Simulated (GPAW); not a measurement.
# Nb2N (P-3m1): the N K absorption edge

Aim: the dependence of the N K near-edge features of Nb2N (P-3m1) on volume.

Program: GPAW 26.7.0. Level of theory: X-ray absorption from dipole matrix elements to empty bands, plane-wave PAW LDA. Results are calculated unless marked as measured.

### 1. The starting structure

Symmetry: P-3m1, No. 164, trigonal system. Conventional cell: a = 3.157 Å, b = 3.157 Å, c = 4.857 Å, α = 90.00°, β = 90.00°, γ = 120.00°. Nb has 3 N at 2.18 Å nearest. Nearest to N lie 6 Nb at 2.18 Å. Farther neighbours and most contacts between anions are not listed.

As a file:

```
Nb N
1.0
     3.15742    0.00000    0.00000
    -1.57871    2.73441    0.00000
     0.00000    0.00000    4.85669
Nb N
2 1
Direct
  0.33333 0.66667 0.74758
  0.66667 0.33333 0.25242
  0.00000 0.00000 0.50000
```

### 2. The field without a hole

A plain self-consistent run shows whether there is a gap, which decides the set-up of the core-hole run.

scf.py

```python
import numpy as np
from ase import Atoms
from ase.parallel import parprint, paropen
from gpaw import GPAW, PW, FermiDirac, Mixer, MixerDif, setup_paths
from gpaw.test import gen
setup_paths.insert(0, '.')
gen('N', name='nch1s', xcname='LDA', corehole=(1, 0, 0), write_xml=True)
from gpaw.mpi import world
world.barrier()

atoms = Atoms('Nb2N',
    cell=[[3.15742006, 0, 0],
     [-1.57871003, 2.73440598, 0],
     [0, 0, 4.856693]],
    scaled_positions=[[0.33333333, 0.66666667, 0.74758],
     [0.66666667, 0.33333333, 0.25242],
     [0, 0, 0.5]],
    pbc=True)
atoms.calc = calc = GPAW(legacy_gpaw=True, mode=PW(500), xc='LDA', setups={2: 'nch1s'},
    kpts={'size': (9, 9, 5), 'gamma': True}, occupations=FermiDirac(0.05),
    charge=0, mixer=Mixer(0.1, 5, 50), maxiter=150,
    convergence={'density': 0.0001}, txt='scf.txt')
energy = atoms.get_potential_energy() + calc.get_reference_energy()
ef = calc.get_fermi_level()
out = dict(energy=energy, fermi=ef, forces=atoms.get_forces().tolist())
parprint(f'all-electron energy {energy:.4f} eV, Fermi level {ef:.4f} eV')
ev = np.array([[calc.get_eigenvalues(k, s) for k in range(len(calc.get_ibz_k_points()))] for s in range(calc.get_number_of_spins())])
out['homo'], out['lumo'], out['counts'] = ev[ev < ef].max(), ev[ev > ef].min(), sorted(set((ev < ef).sum((0, 2)).tolist()))
out['filled'] = (ev[:, 0] < ef).sum(1).tolist()
import json
with paropen('out.json', 'w') as f:
    json.dump(out, f)
```

On the command line:

```sh
> OMP_NUM_THREADS=1 mpirun -n 2 gpaw python scf.py
```

Numbers of over 12 decimals in the logs are rounded to 6 here.

The log of the run:

```text
Input parameters:
  convergence: {density: 0.0001}
  kpts: {gamma: True,
         size: (9, 9, 5)}
  maxiter: 150
  mixer: {backend: pulay,
          beta: 0.1,
          method: separate,
          nmaxold: 5,
          weight: 50}
  mode: {ecut: 500.0,
         name: pw}
  occupations: {fixmagmom: False,
                name: fermi-dirac,
                width: 0.05}
  setups: {2: nch1s}

Initialize ...

[... PAW data sets ...]

Reference energy: -209061.934561  # eV

Spin-paired calculation

[... convergence settings ...]
Symmetries present (total): 8
  [... symmetry matrices ...]

405 k-points: 9 x 9 x 5 Monkhorst-Pack grid
73 k-points in the irreducible part of the Brillouin zone
       k-points in crystal coordinates                weights
   0:     0.00000000    0.00000000    0.00000000          1/405
   1:     0.00000000    0.00000000    0.20000000          2/405
   2:     0.00000000    0.00000000    0.40000000          2/405
   3:     0.11111111    0.00000000   -0.40000000          6/405
   4:     0.11111111    0.00000000   -0.20000000          6/405
   5:     0.11111111    0.00000000    0.00000000          6/405
   6:     0.11111111    0.00000000    0.20000000          6/405
   7:     0.11111111    0.00000000    0.40000000          6/405
   8:     0.11111111    0.11111111    0.00000000          6/405
   9:     0.11111111    0.11111111    0.20000000          8/405
          ...
  72:     0.44444444    0.44444444    0.40000000          4/405

Wave functions: Plane wave expansion
  Cutoff energy: 500.000 eV
  Number of coefficients (min, max): 1038, 1085
  Pulay-stress correction: 0.000000 eV/Ang^3 (de/decut=0.000000)
  Using FFTW library
  Wavefunction extrapolation:
    Improved wavefunction reuse through dual PAW basis

Occupation numbers: Fermi-Dirac:
  width: 0.0500  # eV

Eigensolver
   Davidson(niter=2)

Densities:
  Coarse grid: 18*18*27 grid
  Fine grid: 36*36*54 grid
  Total Charge: 0.000000

Density mixing:
  Method: separate
  Backend: pulay
  Linear mixing parameter: 0.1
  old densities: 5
  Width of damping distribution: 1.1
  Damping of long wavelength oscillations: 50

[... Hamiltonian set-up ...]
Number of atoms: 3
Number of atomic orbitals: 30
Number of bands in calculation: 23
Number of valence electrons: 31
Bands to converge: occupied

... initialized

Initializing position-dependent things.

Density initialized from atomic densities
Creating initial wave functions:
  23 bands from LCAO basis set

         Nb

       N
            Nb

Atomic positions and initial magnetic moments

Positions:
   0 Nb    -0.000000    1.822937    3.630767    ( 0.0000,  0.0000,  0.0000)
   1 Nb     1.578710    0.911469    1.225926    ( 0.0000,  0.0000,  0.0000)
   2 N      0.000000    0.000000    2.428346    ( 0.0000,  0.0000,  0.0000)

Unit cell:
           periodic     x           y           z      points  spacing
  1. axis:    yes    3.157420    0.000000    0.000000    18     0.1519
  2. axis:    yes   -1.578710    2.734406    0.000000    18     0.1519
  3. axis:    yes    0.000000    0.000000    4.856693    27     0.1799

  Lengths:   3.157420   3.157420   4.856693
  Angles:   90.000000  90.000000 120.000000

Effective grid spacing dv^(1/3) = 0.1686

iter:   1   -37.817374
iter:   2   -36.063589   -0.94  -1.00
iter:   3   -34.598496   -0.73  -1.11
iter:   4   -34.507234   -1.73  -1.38
iter:   5   -34.364805   -1.48  -1.47
iter:   6   -34.394430   -1.79  -1.87
iter:   7   -34.365206   -2.16  -2.25
iter:   8   -34.362392   -2.40  -2.27
iter:   9   -34.352562c  -3.10  -2.48
iter:  10   -34.352562c  -4.09  -3.38
iter:  11   -34.352546c  -5.61  -3.49
iter:  12   -34.352590c  -5.05  -3.60
iter:  13   -34.352543c  -5.30  -3.56
iter:  14   -34.352548c  -6.40  -4.21c
iter:  15   -34.352559c  -7.16  -4.17c
iter:  16   -34.352564c  -8.22c -4.55c

Converged after 16 iterations.

Dipole moment: (-0.000000, 0.000000, 0.000000) |e|*Ang

Energy contributions relative to reference atoms: (reference = -209061.934561)

Kinetic:         -3.592049
Potential:       -8.335766
External:        +0.000000
XC:             -22.106132
Entropy (-ST):   -0.014829
Local:           -0.311203
SIC:             +0.000000
--------------------------
Free energy:    -34.359979
Extrapolated:   -34.352564

Showing only first 2 kpts
 Kpt  Band  Eigenvalues  Occupancy
  0    13     11.47372    1.99979
  0    14     11.55615    1.99890
  0    15     11.58472    1.99806
  0    16     11.93933    0.92145

  1    13     11.00943    2.00000
  1    14     11.21100    2.00000
  1    15     11.23206    2.00000
  1    16     12.34605    0.00050

Fermi level: 11.93146

No gap
No difference between direct/indirect transitions

Forces in eV/Ang:
  0 Nb    0.00000    0.29377   -0.79615
  1 Nb    0.00000   -0.29377    0.79615
  2 N     0.00000   -0.00000    0.00000
Scalar-relativistic atomic LDA calculation for N (Nitrogen, Z=7)
Core hole in 1s state (1s occupation: 2.0)
300 radial gridpoints.
|------------------------------------------------|
|------------------------------------------------|
[... the atom generator's iteration count ...]

Energy contributions:
-------------------------
Kinetic:      +53.816217
XC:            -6.142385
Potential:   -101.727472
-------------------------
Total:        -54.053639

state      eigenvalue         ekin         rmax
-----------------------------------------------
1s^2.0 :   -14.019608    21.782698        0.149
2s^2.0 :    -0.676924     2.368146        1.016
2p^3.0 :    -0.265967     1.838177        0.965
-----------------------------------------------
(units: Bohr and Hartree)

Generating PAW setup
Kinetic energy of the core from tauc = 43.592016
Cutoffs:
rc(s)=1.140
rc(p)=1.000
rc(d)=1.090
rc(vbar)=1.120
rc(comp)=1.090
rc(nct)=1.140

Kinetic energy of the core states: 43.565395
Charge: 0.0
Core electrons: 2.0
Valence electrons: 5.0
Pseudo-core charge: 0.013034
Shape function alpha=8.417
Pseudo-electron charge 5.012684
state    eigenvalue         norm
--------------------------------
2s(2) :    -0.676924     1.071713
*s    :     0.323076
2p(3) :    -0.265967     0.952074
*p    :     0.734033
*d    :     0.000000
--------------------------------

Diagonalizing with gridspacing h=0.050

state   all-electron     PAW
-------------------------------
2s:      -0.676924    -0.677975
2p:      -0.265967    -0.268121
*d:                    0.048644
*f:                    0.076426
-------------------------------
all-electron energy -209096.2871 eV, Fermi level 11.9315 eV
```

Wall time 23 s (2 MPI ranks of Arm Neoverse V2, shared host); peak memory 0.2 GiB.

The mesh shows no gap, so the system is treated as a metal and the core electron is put at the Fermi level (neutral cell).

### 3. Reference energy of the supercell

The photon energy needs a difference of total energies, so the cell and mesh of the coming hole run are first run without a hole.

scf.py, as its differences from that of step 2:

```diff
@@ -10,12 +10,18 @@
 
-atoms = Atoms('Nb2N',
-    cell=[[3.15742006, 0, 0],
-     [-1.57871003, 2.73440598, 0],
-     [0, 0, 4.856693]],
-    scaled_positions=[[0.33333333, 0.66666667, 0.74758],
-     [0.66666667, 0.33333333, 0.25242],
-     [0, 0, 0.5]],
+atoms = Atoms('Nb6N3',
+    cell=[[-0, -5.46881197, 0],
+     [4.73613009, -2.73440598, 0],
+     [-1.57871003, 2.73440598, 4.856693]],
+    scaled_positions=[[0.91586, 0.24919333, 0.74758],
+     [0.24919333, 0.58252667, 0.74758],
+     [0.58252667, 0.91586, 0.74758],
+     [0.75080667, 0.41747333, 0.25242],
+     [0.08414, 0.75080667, 0.25242],
+     [0.41747333, 0.08414, 0.25242],
+     [0.16666667, 0.16666667, 0.5],
+     [0.5, 0.5, 0.5],
+     [0.83333333, 0.83333333, 0.5]],
     pbc=True)
-atoms.calc = calc = GPAW(legacy_gpaw=True, mode=PW(500), xc='LDA', setups={2: 'nch1s'},
-    kpts={'size': (9, 9, 5), 'gamma': True}, occupations=FermiDirac(0.05),
+atoms.calc = calc = GPAW(legacy_gpaw=True, mode=PW(500), xc='LDA', setups={6: 'nch1s'},
+    kpts={'size': (4, 4, 4), 'gamma': True}, occupations=FermiDirac(0.1),
     charge=0, mixer=Mixer(0.1, 5, 50), maxiter=150,
```

The log of the run:

```text
Input parameters:
  convergence: {density: 0.0001}
  kpts: {gamma: True,
         size: (4, 4, 4)}
  maxiter: 150
  mixer: {backend: pulay,
          beta: 0.1,
          method: separate,
          nmaxold: 5,
          weight: 50}
  mode: {ecut: 500.0,
         name: pw}
  occupations: {fixmagmom: False,
                name: fermi-dirac,
                width: 0.1}
  setups: {6: nch1s}

Initialize ...

[...]
2s(2) :    -0.676924     1.071713
*s    :     0.323076
2p(3) :    -0.265967     0.952074
*p    :     0.734033
*d    :     0.000000
--------------------------------

Diagonalizing with gridspacing h=0.050

state   all-electron     PAW
-------------------------------
2s:      -0.676924    -0.677975
2p:      -0.265967    -0.268121
*d:                    0.048644
*f:                    0.076426
-------------------------------
all-electron energy -627288.8387 eV, Fermi level 11.8992 eV
[key lines of the parts left out:]
Converged after 20 iterations.
Dipole moment: (-0.000000, 0.000000, -0.000000) |e|*Ang
Free energy:   -103.097713
Fermi level: 11.89917
```

Run time: 1.8 min. Hardware: 2 MPI ranks; peak memory 0.33 GiB.

Reference energy: -627288.839 eV with the cores included.

(Part 1 of 3 ends here.)

[Banner, clock and machine lines of the logs are left out without a mark of their own.]

[Logs are printed without paths, hosts, clocks, repeated set-up lines and the standing remarks that a program may print on its own settings, such as how far it seeks lower states.]

[Hosts, paths, dates, database ids (printed as entryN), source tags and the programs' standing remarks are cut or masked in the printed files.]

[Lists of maxima count a maximum above −3 eV only where it reaches 4 % of the highest in the window and stands out from its surroundings by 2 % of it (1.5 % where it reaches 55 %); shoulders and weaker maxima are passed over, and of the rest the first, up to two pre-edge ones and the few strongest are named.]
